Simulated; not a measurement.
Two G0W0 runs on WS2 (Tungstenite).

The structure is hexagonal, space group P6_3/mmc (No. 194). Conventional cell: a = 3.153 Å, b = 3.153 Å, c = 12.323 Å, α = 90.00°, β = 90.00°, γ = 120.00°. Nearest to W lie 6 S at 2.40 Å. Nearest to S lie 3 W at 2.40 Å. Farther neighbours and most contacts between anions are not listed.

```xyz
6
Lattice="3.1532 0.0000 0.0000 -1.5766 2.7308 0.0000 0.0000 0.0000 12.3230" Properties=species:S:1:pos:R:3 pbc="T T T"
W     0.0000    1.8205    3.0808
W     1.5766    0.9103    9.2423
S     0.0000    1.8205    7.6711
S     1.5766    0.9103    1.5096
S     0.0000    1.8205   10.8134
S     1.5766    0.9103    4.6519
```

The cell and positions come from the Crystallography Open Database and are kept as given unless a step says otherwise. Spin-orbit coupling is left out unless a run names it.

The first (start PBE+U(W-d,1), 6×6×2 mesh, 442 empty bands, screening to 150 eV, PAW set soft_1 files; 1 × NVIDIA H100 80GB HBM3 (shared by 3 runs) with 4 threads of AMD EPYC 7R13 (Zen 3), shared host) gave, on its mesh: starting gap 1.00 eV, G0W0 gap 1.37 eV, RPA ε∞ (mean) 11.30, 23 s.

Question: The second changes start from PBE+U(W-d,1) to PBE+U(W-d,8). What does it give?

It gave: starting gap 0.97 eV, G0W0 gap 1.43 eV, RPA ε∞ (mean) 17.76, 34 s. The G0W0 gap moves by +0.06 eV, −0.03 eV from the start and +0.09 eV from the correction.

Limits: not at the basis limit; no spin-orbit coupling; coarse k mesh.

[Paths, hosts, dates, memory and timing lines, banners, echoed tables and standing remarks are left out of the program output.]

[Logs are printed without paths, hosts, clocks, repeated set-up lines and the standing remarks that a program may print on its own settings, such as how far it seeks lower states.]

[Runs of the session that timed out or met a known fault of the program may be left out.]

[Cells called generated may have been cut or substituted from an entry of the Crystallography Open Database or the Materials Project.]

[Hosts, paths, dates, database ids (printed as entryN), source tags and the programs' standing remarks are cut or masked in the printed files.]
